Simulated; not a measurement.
**Charge state −1 of I_F in Rb2SiF6 (Fm-3m)**

How does the lattice of Rb2SiF6 (Fm-3m) respond to I_F at charge −1, and which states lie at the filling edge? The model is a cell of 72 host atoms with 1 F taken out and 1 I put in.

Program: an electronic-structure code. Level of theory: plane-wave PAW DFT, LDA; relaxation and single points of a defect supercell at fixed charge in a uniform background. Results are calculated unless marked as measured.

### 1. The starting structure

The cell holds 72 atoms: 16 Rb, 8 Si, 47 F and 1 I. Its edges and angles: a = 11.513 Å, b = 11.513 Å, c = 11.513 Å, α = 60.0°, β = 60.0°, γ = 60.0°. It derives from Rb2SiF6 (space group Fm-3m). Nearest the centre at fractional (0.396, 0.396, 0.604): I15 at 0.00 Å, Si66 at 1.69 Å, F44 at 2.39 Å, F22 at 2.39 Å, F52 at 2.39 Å, F36 at 2.39 Å, Rb1 at 2.90 Å, Rb29 at 2.90 Å. The cell carries charge −1.

Structure file:

```xyz
72
Lattice="0.0000 8.1406 8.1406 8.1406 0.0000 8.1406 8.1406 8.1406 0.0000" Properties=species:S:1:pos:R:3 pbc="T T T"
Rb    6.1055    6.1055    6.1055
Rb    2.0352    2.0352    2.0352
Si    0.0000    0.0000    0.0000
F     4.0703    6.4512    4.0703
F     4.0703    4.0703    1.6894
F     4.0703    4.0703    6.4512
F     4.0703    1.6894    4.0703
F     6.4512    4.0703    4.0703
F     1.6894    4.0703    4.0703
Rb   10.1758   10.1758    6.1055
Rb    6.1055    6.1055    2.0352
Si    4.0703    4.0703    0.0000
F     8.1406   10.5215    4.0703
F     8.1406    8.1406    1.6894
I     8.1406    8.1406    6.4512
F     8.1406    5.7598    4.0703
F    10.5215    8.1406    4.0703
F     5.7598    8.1406    4.0703
Rb   10.1758    6.1055   10.1758
Rb    6.1055    2.0352    6.1055
Si    4.0703    0.0000    4.0703
F     8.1406    6.4512    8.1406
F     8.1406    4.0703    5.7598
F     8.1406    4.0703   10.5215
F     8.1406    1.6894    8.1406
F    10.5215    4.0703    8.1406
F     5.7598    4.0703    8.1406
Rb   14.2461   10.1758   10.1758
Rb   10.1758    6.1055    6.1055
Si    8.1406    4.0703    4.0703
F    12.2109   10.5215    8.1406
F    12.2109    8.1406    5.7598
F    12.2109    8.1406   10.5215
F    12.2109    5.7598    8.1406
F    14.5918    8.1406    8.1406
F     9.8301    8.1406    8.1406
Rb    6.1055   10.1758   10.1758
Rb    2.0352    6.1055    6.1055
Si    0.0000    4.0703    4.0703
F     4.0703   10.5215    8.1406
F     4.0703    8.1406    5.7598
F     4.0703    8.1406   10.5215
F     4.0703    5.7598    8.1406
F     6.4512    8.1406    8.1406
F     1.6894    8.1406    8.1406
Rb   10.1758   14.2461   10.1758
Rb    6.1055   10.1758    6.1055
Si    4.0703    8.1406    4.0703
F     8.1406   14.5918    8.1406
F     8.1406   12.2109    5.7598
F     8.1406   12.2109   10.5215
F     8.1406    9.8301    8.1406
F    10.5215   12.2109    8.1406
F     5.7598   12.2109    8.1406
Rb   10.1758   10.1758   14.2461
Rb    6.1055    6.1055   10.1758
Si    4.0703    4.0703    8.1406
F     8.1406   10.5215   12.2109
F     8.1406    8.1406    9.8301
F     8.1406    8.1406   14.5918
F     8.1406    5.7598   12.2109
F    10.5215    8.1406   12.2109
F     5.7598    8.1406   12.2109
Rb   14.2461   14.2461   14.2461
Rb   10.1758   10.1758   10.1758
Si    8.1406    8.1406    8.1406
F    12.2109   14.5918   12.2109
F    12.2109   12.2109    9.8301
F    12.2109   12.2109   14.5918
F    12.2109    9.8301   12.2109
F    14.5918   12.2109   12.2109
F     9.8301   12.2109   12.2109
```

Screening for the image-charge correction: ε∞ = 2.05, ε0 = 4.75, computed on the host (DFPT, LDA).

The cell's shortest repeat is 11.5 Å.

The run is spin-polarised, with the moment locked to 1 μB.

### 2. Geometry, LDA

The atoms start from small random displacements, which break the site symmetry. Forces are taken at one point at (¼, ¼, ¼). The cell holds 1 electron more than the neutral one, with a uniform background that keeps it neutral on the whole. The electron count is odd, so at least one spin is unpaired; this run locks the moment at 1 μB.

qm1_M1.relax/input.yaml

```yaml
crystal:
  lattice:
    - [0.0, 4.07031613, 4.07031613]
    - [4.07031613, 0.0, 4.07031613]
    - [4.07031613, 4.07031613, 0.0]
  atoms:
    - { symbol: Rb, position: [0.75, 0.75, 0.75] }
    - { symbol: Rb, position: [0.25, 0.25, 0.25] }
    - { symbol: Si, position: [0.0, 0.0, 0.0] }
    - { symbol: F, position: [0.79246745, 0.20753255, 0.79246745] }
    - { symbol: F, position: [0.20753255, 0.20753255, 0.79246745] }
    - { symbol: F, position: [0.79246745, 0.79246745, 0.20753255] }
    - { symbol: F, position: [0.20753255, 0.79246745, 0.20753255] }
    - { symbol: F, position: [0.20753255, 0.79246745, 0.79246745] }
    - { symbol: F, position: [0.79246745, 0.20753255, 0.20753255] }
  supercell: [2, 2, 2]
  defects: [{ substitution: { at: 14, symbol: I } }]
total_charge: -1
basis:
  ecutwfc: 420
  xc_grid: 2
hamiltonian:
  xc: lda
kpoints:
  mp_grid: { grid: [1, 1, 1], shift: [0.25, 0.25, 0.25] }
magnetization:
  spin_polarized: true
  initial_magnetization: 1
  spin_locking: { lock_magnetization: hard }
scf:
  occupations: { method: fixed }
  max_iter: 60
output:
  forces: true
  charged_corrections: { epsilon: 2.05, static_epsilon: 4.75 }
relax:
  f_tol: 0.02
  max_steps: 80
  random_displacement: { seed: 5010 }
checkpoint:
  write: "../qm1_M1.relax.run"
  compress: false
  write_wavefunctions: true
  write_every: 100000
```

Run with:

```bash
$ dft run input.yaml --threads 4 --pin off --max-ram 6594MiB --backend cpu --events-out ev --progress --plain --runs-dir out
```

Numbers of over 12 decimals in the logs are rounded to 6 here.

Log:

```text
[... repeated set-up lines and file paths are left out, and long positions are rounded to six places ...]
Engine: dft, aarch64-unknown-linux-gnu
Pseudopotentials: kind: paw
Pseudopotential: Rb, paw, valence charge 9, recommended cutoff 420 eV (normal), Rb.paw
Pseudopotential: Si, paw, valence charge 4, recommended cutoff 420 eV (normal), Si.paw
Pseudopotential: F, paw, valence charge 7, recommended cutoff 420 eV (normal), F.paw
Pseudopotential: I, paw, valence charge 17, recommended cutoff 420 eV (normal), I.paw
Functional definition: SPW92
  exchange = slater_x
  correlation = pw_c
Crystal: 72 atoms, lattice volume = 1078.958 Å³
Basis set: ecut = 420 eV, 21187 PW (Γ), exchange–correlation on 160×160×160 points (8 copies of the dense FFT grid, shifted against one another)
Bands: 334, of which v1, the nominal top of the filled ones, is band 262 counted from 1 (261 counted from 0)
Symmetry: 1 space group operations
k-points: 1
Non-local potential: Rb, projectors of the file, l = 0: 3, l = 1: 2, l = 2: 2
Non-local potential: Si, projectors of the file, l = 0: 2, l = 1: 2, l = 2: 2
Non-local potential: F, projectors of the file, l = 0: 2, l = 1: 2, l = 2: 1
Non-local potential: I, projectors of the file, l = 0: 2, l = 1: 2, l = 2: 2, l = 3: 2
PAW form: soft (Blöchl's): semilocal exchange-correlation on the pseudo side does not see the compensation charge
PAW frozen core: Rb, regenerated for the run's functional, and the local potential with it (the file was generated under x = pbe(κ = 0.804, μ = 0.219515), c = pbe(β = 0.066725))
PAW frozen core: Si, regenerated for the run's functional, and the local potential with it (the file was generated under x = pbe(κ = 0.804, μ = 0.219515), c = pbe(β = 0.066725))
PAW frozen core: F, regenerated for the run's functional, and the local potential with it (the file was generated under x = pbe(κ = 0.804, μ = 0.219515), c = pbe(β = 0.066725))
PAW frozen core: I, regenerated for the run's functional, and the local potential with it (the file was generated under x = pbe(κ = 0.804, μ = 0.219515), c = pbe(β = 0.066725))
PAW one-centre angular grid: Rb, 110 points (default); XC on 64 Gauss nodes
PAW one-centre angular grid: Si, 110 points (default); XC on 64 Gauss nodes
PAW one-centre angular grid: F, 110 points (default); XC on 64 Gauss nodes
PAW one-centre angular grid: I, 590 points (default); XC on 64 Gauss nodes
Initial density: superposition of atomic densities (chi_scale 0.1, normalization cell, long waves kept (reshape's long-wave potential 0.33 eV rms))
Starting moments: Σ|m| = 1 μB on 72 of 72 sites
Initial wavefunctions: pseudopotential atomic-orbital guess
Functional: x = slater, c = lda
SCF iter   1: F=—  HF=-100384.506145 eV  |F-HF|=—  |Δ(HF+E_count)|=         —  Δρ=5.02e-2 (↑5.02e-2 ↓4.88e-2)  dr2=1.35e2  dr2_m=4.52e-2  M=1.000 μB ∫|m|=1.045 μB  β_m=0.30  ethr=3.10e-3  ⟨swp⟩=9.0  Hψ=3298  notcnv=0  defer=140
preconditioner: auto → Resta (q_TF=auto, 2.418 Å⁻¹)  ε∞=3.9  [insulator: Δε(μ)=0.605 eV  Ē_g=13.001 eV  n_scr=258 (ndim 8)  ℏωp=22.2 eV  f_vac=0.049  ε∞_Penn≈3.9]
spin=Collinear: Resta preconditioning applied to the charge; magnetization (m = ρ↑ − ρ↓) channel mixes plain (no charge-response kernel on spin).
SCF iter   2: F=—  HF=-100353.969864 eV  |F-HF|=—  |Δ(HF+E_count)|=    3.05e1  Δρ=2.36e-2 (↑2.36e-2 ↓2.34e-2)  dr2=4.66e1  dr2_m=6.15e-3  M=1.000 μB ∫|m|=1.007 μB  β_m=0.46  ethr=3.10e-3  ⟨swp⟩=3.5  Hψ=1220  notcnv=0  defer=141
SCF iter   3: F=—  HF=-100336.577725 eV  |F-HF|=—  |Δ(HF+E_count)|=    1.74e1  Δρ=8.50e-3 (↑8.41e-3 ↓8.50e-3)  dr2=7.39e0  dr2_m=1.27e-3  M=1.000 μB ∫|m|=1.009 μB  β_m=0.59  ethr=3.10e-3  ⟨swp⟩=3.5  Hψ=1246  notcnv=0  defer=140
SCF iter   4: F=—  HF=-100333.201532 eV  |F-HF|=—  |Δ(HF+E_count)|=    3.38e0  Δρ=3.61e-3 (↑3.61e-3 ↓3.60e-3)  dr2=5.96e-1  dr2_m=2.10e-4  M=1.000 μB ∫|m|=1.012 μB  β_m=0.80  ethr=1.41e-3  ⟨swp⟩=4.5  Hψ=1108  notcnv=0  defer=140
SCF iter   5: F=—  HF=-100333.049145 eV  |F-HF|=—  |Δ(HF+E_count)|=   1.52e-1  Δρ=1.91e-3 (↑1.91e-3 ↓1.89e-3)  dr2=1.10e-1  dr2_m=1.42e-4  M=1.000 μB ∫|m|=1.014 μB  β_m=0.70  ethr=1.14e-4  ⟨swp⟩=4.0  Hψ=1217  notcnv=0  defer=141
SCF iter   6: F=—  HF=-100333.021802 eV  |F-HF|=—  |Δ(HF+E_count)|=   2.73e-2  Δρ=4.89e-4 (↑4.89e-4 ↓4.80e-4)  dr2=1.42e-2  dr2_m=2.30e-5  M=1.000 μB ∫|m|=1.013 μB  β_m=0.81  ethr=2.11e-5  ⟨swp⟩=3.5  Hψ=1064  notcnv=0  defer=141
SCF iter   7: F=—  HF=-100333.022309 eV  |F-HF|=—  |Δ(HF+E_count)|=   5.07e-4  Δρ=2.44e-4 (↑2.41e-4 ↓2.44e-4)  dr2=2.64e-3  dr2_m=3.28e-6  M=1.000 μB ∫|m|=1.012 μB  β_m=0.84  ethr=2.72e-6  ⟨swp⟩=3.5  Hψ=1063  notcnv=0  defer=141
SCF iter   8: F=—  HF=-100333.024371 eV  |F-HF|=—  |Δ(HF+E_count)|=   2.06e-3  Δρ=8.74e-5 (↑8.73e-5 ↓8.74e-5)  dr2=2.90e-4  dr2_m=1.01e-6  M=1.000 μB ∫|m|=1.012 μB  β_m=0.88  ethr=5.04e-7  ⟨swp⟩=2.0  Hψ=1195  notcnv=0  defer=141
SCF iter   9: F=—  HF=-100333.024472 eV  |F-HF|=—  |Δ(HF+E_count)|=   1.01e-4  Δρ=6.35e-5 (↑6.35e-5 ↓6.34e-5)  dr2=1.08e-4  dr2_m=2.86e-8  M=1.000 μB ∫|m|=1.012 μB  β_m=0.79  ethr=5.55e-8  ⟨swp⟩=2.0  Hψ=1055  notcnv=0  defer=141
SCF iter  10: F=-100333.024469 eV  HF=-100333.024470 eV  |F-HF|=1.22e-6  |Δ(HF+E_count)|=   1.95e-6  Δρ=1.51e-5 (↑1.51e-5 ↓1.50e-5)  dr2=6.92e-6  dr2_m=3.84e-9  M=1.000 μB ∫|m|=1.012 μB  ethr=1.91e-9  ⟨swp⟩=3.0  Hψ=2350  notcnv=0
SCF 1 converged in 10 iterations: F = -100333.024469 eV  dr2 = 6.92e-6
  greatest PAW one-centre occupation: 1.003 electrons in one spin orbital (limit 2), on the I atom at site 14 (counted from 0), in its partial waves of l = 2
relax step   1: F+E_penalty+E_count = -100333.02446910 eV  Δ(F+E_penalty+E_count) = +0.000e0 eV  max|allowed force component| = 5.596e1 eV/Å  Δτ_max = 0.0000 Å  (10 SCF iters, dr2 threshold 1.00e-5 eV, accepted)
[... the SCF cycles and remarks between the steps are left out from here to the last step ...]
relax step   2: F+E_penalty+E_count = -100343.43181296 eV  Δ(F+E_penalty+E_count) = -1.041e1 eV  max|allowed force component| = 1.962e1 eV/Å  Δτ_max = 0.1948 Å  (6 SCF iters, dr2 threshold 1.00e-4 eV, accepted)
relax step   3: F+E_penalty+E_count = -100348.25072269 eV  Δ(F+E_penalty+E_count) = -4.819e0 eV  max|allowed force component| = 7.541e0 eV/Å  Δτ_max = 0.1914 Å  (6 SCF iters, dr2 threshold 1.00e-4 eV, accepted)
relax step   4: F+E_penalty+E_count = -100350.25843409 eV  Δ(F+E_penalty+E_count) = -2.008e0 eV  max|allowed force component| = 3.115e0 eV/Å  Δτ_max = 0.2000 Å  (6 SCF iters, dr2 threshold 1.00e-4 eV, accepted)
relax step   5: F+E_penalty+E_count = -100350.75425254 eV  Δ(F+E_penalty+E_count) = -4.958e-1 eV  max|allowed force component| = 1.025e0 eV/Å  Δτ_max = 0.2000 Å  (6 SCF iters, dr2 threshold 1.00e-4 eV, accepted)
relax step   6: F+E_penalty+E_count = -100350.84712990 eV  Δ(F+E_penalty+E_count) = -9.288e-2 eV  max|allowed force component| = 1.919e-1 eV/Å  Δτ_max = 0.1827 Å  (6 SCF iters, dr2 threshold 1.00e-4 eV, accepted)
relax step   7: F+E_penalty+E_count = -100350.85262660 eV  Δ(F+E_penalty+E_count) = -5.497e-3 eV  max|allowed force component| = 4.686e-2 eV/Å  Δτ_max = 0.0338 Å  (6 SCF iters, dr2 threshold 2.30e-6 eV, accepted)
SCF iter   1: F=—  HF=-100350.857558 eV  |F-HF|=—  |Δ(HF+E_count)|=         —  Δρ=8.61e-4 (↑8.58e-4 ↓8.61e-4)  dr2=1.87e-2  dr2_m=2.80e-4  M=1.000 μB ∫|m|=1.017 μB  β_m=0.30  ethr=4.21e-5  ⟨swp⟩=8.0  Hψ=1477  notcnv=0  defer=141
SCF iter   2: F=—  HF=-100350.854491 eV  |F-HF|=—  |Δ(HF+E_count)|=   3.07e-3  Δρ=5.83e-4 (↑5.76e-4 ↓5.83e-4)  dr2=8.05e-3  dr2_m=9.98e-5  M=1.000 μB ∫|m|=1.017 μB  β_m=0.57  ethr=3.58e-6  ⟨swp⟩=2.0  Hψ=1226  notcnv=0  defer=141
SCF iter   3: F=—  HF=-100350.852327 eV  |F-HF|=—  |Δ(HF+E_count)|=   2.16e-3  Δρ=9.40e-5 (↑9.40e-5 ↓9.34e-5)  dr2=2.44e-4  dr2_m=1.21e-6  M=1.000 μB ∫|m|=1.017 μB  β_m=0.62  ethr=1.54e-6  ⟨swp⟩=3.0  Hψ=1061  notcnv=0  defer=141
SCF iter   4: F=—  HF=-100350.852257 eV  |F-HF|=—  |Δ(HF+E_count)|=   7.05e-5  Δρ=3.88e-5 (↑3.88e-5 ↓3.78e-5)  dr2=4.86e-5  dr2_m=2.84e-7  M=1.000 μB ∫|m|=1.017 μB  β_m=0.65  ethr=4.67e-8  ⟨swp⟩=2.0  Hψ=999  notcnv=0  defer=141
SCF iter   5: F=—  HF=-100350.854021 eV  |F-HF|=—  |Δ(HF+E_count)|=   1.76e-3  Δρ=9.58e-6 (↑9.58e-6 ↓9.05e-6)  dr2=4.24e-6  dr2_m=5.55e-8  M=1.000 μB ∫|m|=1.017 μB  β_m=0.73  ethr=9.30e-9  ⟨swp⟩=2.0  Hψ=999  notcnv=0  defer=141
SCF iter   6: F=—  HF=-100350.854020 eV  |F-HF|=—  |Δ(HF+E_count)|=   9.24e-7  Δρ=3.93e-6 (↑3.93e-6 ↓3.74e-6)  dr2=4.45e-7  dr2_m=6.80e-9  M=1.000 μB ∫|m|=1.017 μB  β_m=0.80  ethr=8.11e-10  ⟨swp⟩=2.0  Hψ=1055  notcnv=0  defer=141
SCF iter   7: F=-100350.854020 eV  HF=-100350.854020 eV  |F-HF|=3.83e-8  |Δ(HF+E_count)|=   9.11e-9  Δρ=1.52e-6 (↑1.43e-6 ↓1.52e-6)  dr2=6.59e-8  dr2_m=4.07e-10  M=1.000 μB ∫|m|=1.017 μB  ethr=1.91e-11  ⟨swp⟩=4.5  Hψ=2190  notcnv=0
SCF 8 converged in 7 iterations: F = -100350.854020 eV  dr2 = 6.59e-8
relax step   8: F+E_penalty+E_count = -100350.85402023 eV  Δ(F+E_penalty+E_count) = -1.394e-3 eV  max|allowed force component| = 1.719e-2 eV/Å  Δτ_max = 0.0309 Å  (7 SCF iters, accepted)
NSCF: frozen V_eff on 1 k-points
the band table was solved once a step of the walk had ended and its energy, with any forces and stress, was formed, with the checks that follow a solve (3078 applications of the Hamiltonian). They found nothing against the state; [...]
SCF converged after 7 iterations
Stability checked in part: among states of this total moment the steps that led to this state did not find it unstable. No probe was made; neither looks for a lower state of another moment (fixed_total_moment; see scf.lower_state_search)
Magnetization: 1.0000 μB (262.0000 up, 261.0000 down)
Absolute magnetization: 1.0175 μB (∫|ρ↑−ρ↓|, with the PAW one-centre terms)
Spin contamination: 0.0002 ħ² per cell (⟨S²⟩ above its minimum at these occupations)
Per-site moments (μB) at R_I (Å): [(0.00272497, 1.095604), (0.00369369, 1.148560), (0.00399854, 0.694602), [... 69 left out ...]
Free energy (F): -100350.854020 eV
Harris-Foulkes:  -100350.854020 eV  (|F-HF|=3.83e-8)
Internal energy: -100350.854020 eV  (E = F + TS)
E sigma→0 (E₀):  -100350.854020 eV
Fermi energy:    9.210763 (↑ 9.210763, ↓ 4.504145) eV
--- Per-component energies (eV) ---
  E_band       = -3286.053536
  E_kinetic    = 13419.060920
  E_local      = -41397.188595  (includes V_loc(G=0)·N_el)
  E_nonlocal   = 6502.784814
  E_hartree    = 14972.927163
  E_xc         = -6350.713783
  E_vxc        = -7505.704725  (∫ρ·V_xc dr)
  E_paw        = -57755.689614  (= ΣΔE_a)
  E_vpaw       = -4250.951190  (= ΣTr[D̂ρ^β])
  E_aug_tail   = 0.094846  (compensation charges beyond the density's cutoff)
  E_ewald      = -29753.248611
  E_core_change = 11.118839  (= ΣΔE_core)
  E_smearing   = -0.000000  (= −TS)
  E_closure    = -0.000000  (closes the sum)
  E_deformation_potential = -13.364148  (in the stress; not in F)
  Σ components = -100350.854020   (vs F -100350.854020, Δ=0.00e0)
--- Forces (eV/Å), atoms counted from 1 ---
  atom   1  Rb     0.00866020     0.00909348    -0.00372270
  atom   2  Rb    -0.00069592    -0.00144542     0.00500229
  [... 7 atoms left out ...]
  atom  10  Rb    -0.00744702    -0.00702131    -0.00355928
  [... 4 atoms left out ...]
  atom  15  I     -0.00124988    -0.00478734     0.00138829
  [... 6 atoms left out ...]
  atom  22  F      0.00069804    -0.01244654    -0.00260440
  [... 6 atoms left out ...]
  atom  29  Rb    -0.00737732     0.00860957    -0.00222217
  [... 6 atoms left out ...]
  atom  36  F      0.00698217    -0.00101742    -0.00515407
  [... 7 atoms left out ...]
  atom  44  F     -0.01230455    -0.00025099    -0.00309983
  [... 2 atoms left out ...]
  atom  47  Rb     0.00654405    -0.00677566    -0.00290755
  [... 4 atoms left out ...]
  atom  52  F     -0.00017239     0.01546569    -0.00106931
  [... 13 atoms left out ...]
  atom  66  Si     0.00401799    -0.00006357     0.01657723
  [... 6 atoms left out ...]
  max |Σ_I F_I| component: 5.47e-5 eV/Å
--- Charged-cell corrections in eV (Makov–Payne, q = -1.000 e, ε = 4.750) ---
  F (periodic)     = -100350.854020  (uncorrected; the corrections below are reported, never added to it)
  E_corr1          = +0.426841  (monopole, q²α_M/2εL)
  F Makov-Payne    = -100350.427179  (F + E_corr1; no measured alignment; for a localised charge, not one spread in a band: unchecked)
  no potential alignment in this run, which stands beside a crystal: run the host's input off dft write-host-input, and read the two finished runs by dft place-levels (neither reads a slab, a wire or a sheet, whose cell leaves a vacuum)
--- Band table (eV) ---
  k-point 0 ↑: bands = ["-38.0826", "-38.0470", "-38.0459", "-37.9538", [... 326 left out ...] "14.4953", "14.5296", "14.5544", "14.5835"]
  k-point 0 ↓: bands = ["-38.0744", "-38.0397", "-38.0388", "-37.9471", [... 326 left out ...] "14.5192", "14.5516", "14.5797", "14.6051"]
--- Relaxed structure (8 steps of the walk, 8 accepted, 0 SCFs on fresh bases) ---
  F+E_penalty+E_count = -100350.85402023 eV   max|allowed force component| = 1.719e-2 eV/Å
  atoms:
    - { symbol: Rb, position: [0.374291, 0.373851, 0.353685] }
    - { symbol: Rb, position: [0.128793, 0.128243, 0.123269] }
    [... 7 atoms left out ...]
    - { symbol: Rb, position: [0.374509, 0.374071, 0.898354] }
    [... 4 atoms left out ...]
    - { symbol: I, position: [0.334194, 0.333732, 0.666325] }
    [... 6 atoms left out ...]
    - { symbol: F, position: [0.393450, 0.602106, 0.397759] }
    [... 6 atoms left out ...]
    - { symbol: Rb, position: [0.101969, 0.646515, 0.625763] }
    [... 6 atoms left out ...]
    - { symbol: F, position: [0.393439, 0.602075, 0.606885] }
    [... 7 atoms left out ...]
    - { symbol: F, position: [0.602581, 0.392920, 0.397800] }
    [... 2 atoms left out ...]
    - { symbol: Rb, position: [0.646931, 0.101583, 0.625825] }
    [... 4 atoms left out ...]
    - { symbol: F, position: [0.602400, 0.392893, 0.606978] }
    [... 13 atoms left out ...]
    - { symbol: Si, position: [0.498493, 0.498013, 0.501786] }
    [... 6 atoms left out ...]
```

Elapsed: 4.1 min, on 4 threads of Arm Neoverse V2, shared host; peak memory 3.8 GiB; 16 min of CPU time.

Step by step:

```
step  energy less that of the first step (eV)  largest force component (eV/Å)
   1                                   0.0000                         55.9644
   2                                 -10.4073                         19.6241
   3                                 -15.2263                          7.5411
   4                                 -17.2340                          3.1150
   5                                 -17.7298                          1.0248
   6                                 -17.8227                          0.1919
   7                                 -17.8282                          0.0469
   8                                 -17.8296                          0.0172
```

The atoms that moved most (Å, from the sites as typed, ahead of the random displacement, the mean shift of all atoms taken out):

```csv
atom,dx,dy,dz,length
I15,0.000,0.000,-1.010,1.010
Rb29,0.181,-0.185,-0.008,0.259
Rb1,-0.183,-0.183,-0.011,0.259
Rb47,-0.184,0.181,-0.008,0.258
Rb10,0.183,0.182,-0.008,0.258
F18,-0.157,0.001,-0.159,0.223
F16,0.001,-0.157,-0.158,0.223
F42,0.220,-0.001,-0.024,0.221
```

The largest force component ends at 0.0172 eV/Å, within the tolerance of 0.02 eV/Å. The energy fell by 17.83 eV, counted from the randomly displaced start.

Neighbours of I15 at the end:

```csv
atom,distance (Å)
Si66,2.675
F17,2.961
F13,2.961
F16,2.963
F18,2.963
F52,3.161
F36,3.163
F44,3.165
F22,3.165
Rb10,3.204
Rb47,3.204
Rb1,3.205
Rb29,3.205
```

(Part 1 of 2 ends here.)

[Logs are printed without paths, hosts, clocks, repeated set-up lines and the standing remarks that a program may print on its own settings, such as how far it seeks lower states.]

[Hosts, paths, dates, database ids (printed as entryN), source tags and the programs' standing remarks are cut or masked in the printed files.]

[A defect's name tells the site on which it was built; relaxed atoms can leave that site.]

[For some hosts the program warned that the k-mesh of the response run may be too coarse for force constants and the static dielectric constant; such warnings are not shown here.]
